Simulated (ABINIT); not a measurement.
**A GW chain in ABINIT: AlAs (F-43m)**

Wanted: ground state, empty states, screening and self-energy for AlAs (F-43m).

Calculated with ABINIT 10.8.3; PBE and many-body steps on it, plane waves.

**What was measured.**

- Gap 3.018 eV: lowest direct gap at Gamma; earlier measurement quoted from literature, technique not stated; 300 K; bulk crystal (pure AlAs, literature value used as model input) (quoted in “Simultaneous Measurement of Mid-Infrared Refractive Indices in Thin-Film Heterostructures: Methodology and Results for GaAs/AlGaAs”, 2023, arxiv:2301.08293).

## 1. Set-up

Symmetry: F-43m, No. 216, cubic system. Conventional cell: a = 5.661 Å, b = 5.661 Å, c = 5.661 Å, α = 90.00°, β = 90.00°, γ = 90.00°. Al has 4 As at 2.45 Å nearest. Nearest to As lie 4 Al at 2.45 Å. Farther neighbours are not listed.

As a file:

```cif
data_structure
_symmetry_space_group_name_H-M 'P 1'
_symmetry_Int_Tables_number 1
_cell_length_a 4.0028
_cell_length_b 4.0028
_cell_length_c 4.0028
_cell_angle_alpha 60.000
_cell_angle_beta 60.000
_cell_angle_gamma 60.000
_cell_volume 45.35
loop_
_atom_site_label
_atom_site_type_symbol
_atom_site_fract_x
_atom_site_fract_y
_atom_site_fract_z
_atom_site_occupancy
Al1 Al 0.00000 0.00000 0.00000 1
As2 As 0.25000 0.25000 0.25000 1
```

The cell and positions come from the Crystallography Open Database and are kept as given unless a step says otherwise.

## 2. Ground state

This step: ABINIT 10.8.3; DFT, PBE with spin-orbit coupling, plane waves, norm-conserving pseudopotentials.

The ground-state density comes first.

Input file run.abi:

```
acell 3*1.0 Angstrom
rprim 
  -0.000000000000 2.830400000000 2.830400000000
  2.830400000000 0.000000000000 2.830400000000
  2.830400000000 2.830400000000 0.000000000000
ntypat 2
znucl 13 33
natom 2
typat 1 2
xred 
  0.000000000000 0.000000000000 0.000000000000
  0.250000000000 0.250000000000 0.250000000000
pp_dirpath "pseudos"
pseudos "Al.upf, As.upf"
ecut 44
nspinor 2
ngkpt 6 6 6
nshiftk 1
shiftk 0 0 0
kptopt 1
chksymbreak 0
nband 36
occopt 1
tolvrs 1e-10
nstep 60
prtwf 0
optforces 0
optstress 0
indata_prefix "in"
outdata_prefix "out"
tmpdata_prefix "tmp"
```

Started as:

```console
$ OMP_NUM_THREADS=1 mpirun -n 8 abinit run.abi > log
```

Numbers of over 12 decimals in the logs are rounded to 6 here.

The log of the run:

```text
.Version 10.8.3 of ABINIT. v10.8.2 released Aug 2026.

 Symmetries : space group F-4 3 m (#216); Bravais cF (face-center cubic)
================================================================================
 Values of the parameters that define the memory need of the present run
     intxc =       0    ionmov =       0      iscf =       7    lmnmax =      14
     lnmax =      14     mgfft =      48  mpssoang =       5    mqgrid =    3001
     natom =       2  nloc_mem =       1    nspden =       1   nspinor =       2
    nsppol =       1      nsym =      24    n1xccc =    2501    ntypat =       2
    occopt =       1   xclevel =       2
-    mband =          36        mffmem =           1         mkmem =           2
       mpw =        4314          nfft =      110592          nkpt =          16
================================================================================
  Rough estimation (10% accuracy) of disk space for files :
================================================================================

--------------------------------------------------------------------------------
------------- Echo of variables that govern the present computation ------------
--------------------------------------------------------------------------------
 -outvars: echo values of preprocessed input variables --------
            acell      1.8897261259E+00  1.8897261259E+00  1.8897261259E+00 Bohr

      chksymbreak           0
             ecut      4.40000000E+01 Hartree
-          fftalg         312

              ixc     -101130
              kpt      0.00000000E+00  0.00000000E+00  0.00000000E+00
                       1.66666667E-01  0.00000000E+00  0.00000000E+00
                       3.33333333E-01  0.00000000E+00  0.00000000E+00
                       5.00000000E-01  0.00000000E+00  0.00000000E+00
                       1.66666667E-01  1.66666667E-01  0.00000000E+00
                       3.33333333E-01  1.66666667E-01  0.00000000E+00
                       5.00000000E-01  1.66666667E-01  0.00000000E+00
                      -3.33333333E-01  1.66666667E-01  0.00000000E+00
                      -1.66666667E-01  1.66666667E-01  0.00000000E+00
   [... 5 further rows ...]
                      -3.33333333E-01  3.33333333E-01  1.66666667E-01
                      -3.33333333E-01  5.00000000E-01  1.66666667E-01
         kptrlatt        6    0    0      0    6    0      0    0    6
          kptrlen      4.53850618E+01
P           mkmem           2
            natom           2
            nband          36
            ngfft          48      48      48
             nkpt          16
          nspinor           2
            nstep          60
             nsym          24
           ntypat           2
              occ      1.000000  1.000000  1.000000  1.000000  1.000000  1.000000
                       1.000000  1.000000  1.000000  1.000000  1.000000  1.000000
                       1.000000  1.000000  1.000000  1.000000  1.000000  1.000000
                       1.000000  1.000000  1.000000  1.000000  1.000000  1.000000
                       1.000000  1.000000  0.000000  0.000000  0.000000  0.000000
                       0.000000  0.000000  0.000000  0.000000  0.000000  0.000000
        optforces           0
        optstress           0
            prtwf           0
            rprim     -0.0000000000E+00  2.8304000000E+00  2.8304000000E+00
[...]
spgroup         216

           tolvrs      1.00000000E-10

             xred      0.0000000000E+00  0.0000000000E+00  0.0000000000E+00
[...]
znucl       13.00000   33.00000

================================================================================

 chkinp: Checking input parameters for consistency.

================================================================================
== DATASET  1 ==================================================================
-   mpi_nproc: 8, omp_nthreads: 1 (-1 if OMP is not activated)

--- !DatasetInfo
iteration_state: {dtset: 1, }
dimensions: {natom: 2, nkpt: 16, mband: 36, nsppol: 1, nspinor: 2, nspden: 1, mpw: 4314, }
cutoff_energies: {ecut:  44.0, pawecutdg:  -1.0, }
electrons: {nelect:   2.60000000E+01, charge:   0.00000000E+00, occopt:   1.00000000E+00, tsmear:   1.00000000E-02, }

 Real(R)+Recip(G) space primitive vectors, cartesian coordinates (Bohr,Bohr^-1):
 R(1)=  0.0000000  5.3486808  5.3486808  G(1)= -0.0934810  0.0934810  0.0934810
 R(2)=  5.3486808  0.0000000  5.3486808  G(2)=  0.0934810 -0.0934810  0.0934810
 R(3)=  5.3486808  5.3486808  0.0000000  G(3)=  0.0934810  0.0934810 -0.0934810
 Unit cell volume ucvol=  3.0603426E+02 bohr^3
 Angles (23,13,12)=  6.00000000E+01  6.00000000E+01  6.00000000E+01 degrees

 getcut: wavevector=  0.0000  0.0000  0.0000  ngfft=  48  48  48
         ecut(hartree)=     44.000   => boxcut(ratio)=   2.12514

--- Pseudopotential description ------------------------------------------------
- Al Generated using ONCVPSP code by D. R. Hamann
- 13.00000   3.00000  180423                  znucl, zion, pspdat
12 -101130 2 -1 1876                          pspcod,pspxc,lmax,lloc,mmax
     nproj     2     3     2     0
     spin-orbit psp
        nprojso     4     3     0
  pspatm : epsatm=    4.08388406
         --- l  ekb(1:nproj) -->
[...]
1    7.297014    0.832643    0.000200
[...]
spin-orbit 1    0.234230   -0.014006    0.008835   -0.000023
  spin-orbit 2    0.000885   -0.000331    0.000127
 pspatm: atomic psp has been read  and splines computed

- As Generated using ONCVPSP code by D. R. Hamann
- 33.00000  23.00000  180506                  znucl, zion, pspdat
12 -101130 2 -1 1358                          pspcod,pspxc,lmax,lloc,mmax
     nproj     2     2     2     0
     spin-orbit psp
        nprojso     4     3     0
  pspatm : epsatm=   24.77999478
         --- l  ekb(1:nproj) -->
[...]
2  -10.102843   -4.354352
  spin-orbit 1    0.215873    0.096617   -0.000767   -0.000075
  spin-orbit 2    0.018130    0.013569   -0.000026
 pspatm: atomic psp has been read  and splines computed

   7.50460850E+02                                ecore*ucvol(ha*bohr**3)
--------------------------------------------------------------------------------

_setup2: Arith. and geom. avg. npw (full set) are    4268.069    4268.053

================================================================================

--- !BeginCycle
iteration_state: {dtset: 1, }
solver: {iscf: 7, nstep: 60, nline: 4, wfoptalg: 0, }
tolerances: {tolvrs: 1.00E-10, }

     iter   Etot(hartree)      deltaE(h)  residm     vres2
 ETOT  1  -305.79198267606    -3.058E+02 1.539E+00 1.193E+02
 ETOT  2  -307.49422225347    -1.702E+00 7.788E-02 5.224E+02
 ETOT  3  -307.54565705118    -5.143E-02 3.285E-02 1.322E+02
 ETOT  4  -307.56162190033    -1.596E-02 4.465E-03 2.615E-01
 ETOT  5  -307.56166131302    -3.941E-05 5.175E-03 1.930E-01
 ETOT  6  -307.56168046306    -1.915E-05 5.225E-03 2.060E-03
 ETOT  7  -307.56168063625    -1.732E-07 1.704E-03 1.567E-04
 ETOT  8  -307.56168064996    -1.371E-08 1.311E-03 9.734E-07
 ETOT  9  -307.56168065008    -1.153E-10 9.382E-04 1.576E-08
 ETOT 10  -307.56168065003     4.491E-11 6.969E-04 9.188E-10
 ETOT 11  -307.56168065006    -2.308E-11 7.522E-04 2.172E-11

 At SCF step   11       vres2   =  2.17E-11 < tolvrs=  1.00E-10 =>converged.

--- !ResultsGS
iteration_state: {dtset: 1, }
comment   : Summary of ground state results
lattice_vectors:
- [ -0.0000000,   5.3486808,   5.3486808, ]
- [  5.3486808,   0.0000000,   5.3486808, ]
- [  5.3486808,   5.3486808,   0.0000000, ]
lattice_lengths: [   7.56418,    7.56418,    7.56418, ]
lattice_angles: [ 60.000,  60.000,  60.000, ] # degrees, (23, 13, 12)
lattice_volume:   3.0603426E+02
convergence: {deltae: -2.308E-11, res2:  2.172E-11, residm:  7.522E-04, diffor:  0.000E+00, }
etotal    :  -3.07561681E+02
entropy   :   0.00000000E+00
fermie    :   1.66598242E-01
cartesian_stress_tensor: null
pressure_GPa: null
xred      :
- [  0.0000E+00,   0.0000E+00,   0.0000E+00, Al]
- [  2.5000E-01,   2.5000E-01,   2.5000E-01, As]
cartesian_forces: null
force_length_stats: {min: null, max: null, mean: null, }

 Integrated electronic density in atomic spheres:
 ------------------------------------------------
 Atom  Sphere_radius  Integrated_density
    1        2.00000          0.89324390
    2        2.00000         20.42826834
================================================================================

 ----iterations are completed or convergence reached----

 Mean square residual over all n,k,spin=   21.866E-07; max=  75.224E-05
 reduced coordinates (array xred) for    2 atoms
       0.000000000000      0.000000000000      0.000000000000
       0.250000000000      0.250000000000      0.250000000000
 rms dE/dt=  0.0000E+00; max dE/dt=  0.0000E+00; dE/dt below (all hartree)
    1       0.000000000000      0.000000000000      0.000000000000
    2       0.000000000000      0.000000000000      0.000000000000

 cartesian coordinates (angstrom) at end:
    1      0.000000     0.000000     0.000000
    2      1.415200     1.415200     1.415200
 length scales=  1.889726125908  1.889726125908  1.889726125908 bohr
              =  1.000000000000  1.000000000000  1.000000000000 angstroms
 prteigrs : about to open file out_EIG
 Fermi (or HOMO) energy (hartree) =   0.16660   Average Vxc (hartree)=  -0.34176
 Eigenvalues (hartree) for nkpt=  16  k points:
 kpt#   1, nband= 36, wtk=  0.00463, kpt=  0.0000  0.0000  0.0000 (reduced coord)
  -6.59962   -6.59962   -4.64296   -4.64296   -4.45838   -4.45838   -4.45838   -4.45838
  -1.11681   -1.11681   -1.11681   -1.11681   -1.09027   -1.09027   -1.09000   -1.09000
  -1.09000   -1.09000   -0.27329   -0.27329    0.15565    0.15565    0.16660    0.16660
   0.16660    0.16660    0.23823    0.23823    0.31995    0.31995    0.32115    0.32115
   0.32115    0.32115    0.48942    0.49230
 prteigrs : prtvol=0 or 1, do not print more k-points.

--- !EnergyTerms
iteration_state     : {dtset: 1, }
comment             : Components of total free energy in Hartree
kinetic             :  1.37093199056770E+02
hartree             :  1.42537348115802E+02
xc                  : -2.87447033707905E+01
Ewald energy        : -1.20465356001332E+02
psp_core            :  2.45221190464378E+00
local_psp           : -3.63415496687605E+02
non_local_psp       : -7.70188836675451E+01
total_energy        : -3.07561680650057E+02
total_energy_eV     : -8.36917968663175E+03
band_energy         : -5.13944603108356E+01

== END DATASET(S) ==============================================================
================================================================================

 -outvars: echo values of variables after computation  --------
           etotal     -3.0756168065E+02
            nband          36
             nkpt          16
          spgroup         216
 [... the other variables as echoed above ...]

 Calculation completed.
```

Run time: 72 s. Hardware: 8 MPI ranks of Intel Xeon Platinum 8259CL at 2.50GHz (Skylake/Cascade Lake), shared host; peak memory 0.81 GiB; 9.5 min of CPU time.

Numbers from this step:

```yaml
total_energy: -8369.1797 eV
gap: 1.337 eV
k_of_the_valence_top: 0, 0, 0
k_of_the_conduction_bottom: 0.5, 0.5, 0
least_direct_gap: 1.949 eV
```

The gap is indirect, with the least direct gap 0.61 eV higher.

[end of part 1 of 3]

[Paths, hosts, dates, memory and timing lines, banners, echoed tables and standing remarks are left out of the program output.]

[Logs are printed without paths, hosts, clocks, repeated set-up lines and the standing remarks that a program may print on its own settings, such as how far it seeks lower states.]

[Runs of the session that timed out or met a known fault of the program may be left out.]

[Hosts, paths, dates, database ids (printed as entryN), source tags and the programs' standing remarks are cut or masked in the printed files.]

[G0W0 gaps are taken among the corrected bands and points alone; a level outside them can change the order at an edge.]

[Where the unnamed code stands beside ABINIT at settings called matched, ABINIT's density can come from a denser mesh and the files from another edition; pairs whose starting gaps differed by over 0.03 eV were left out, so agreement reads better than it is.]
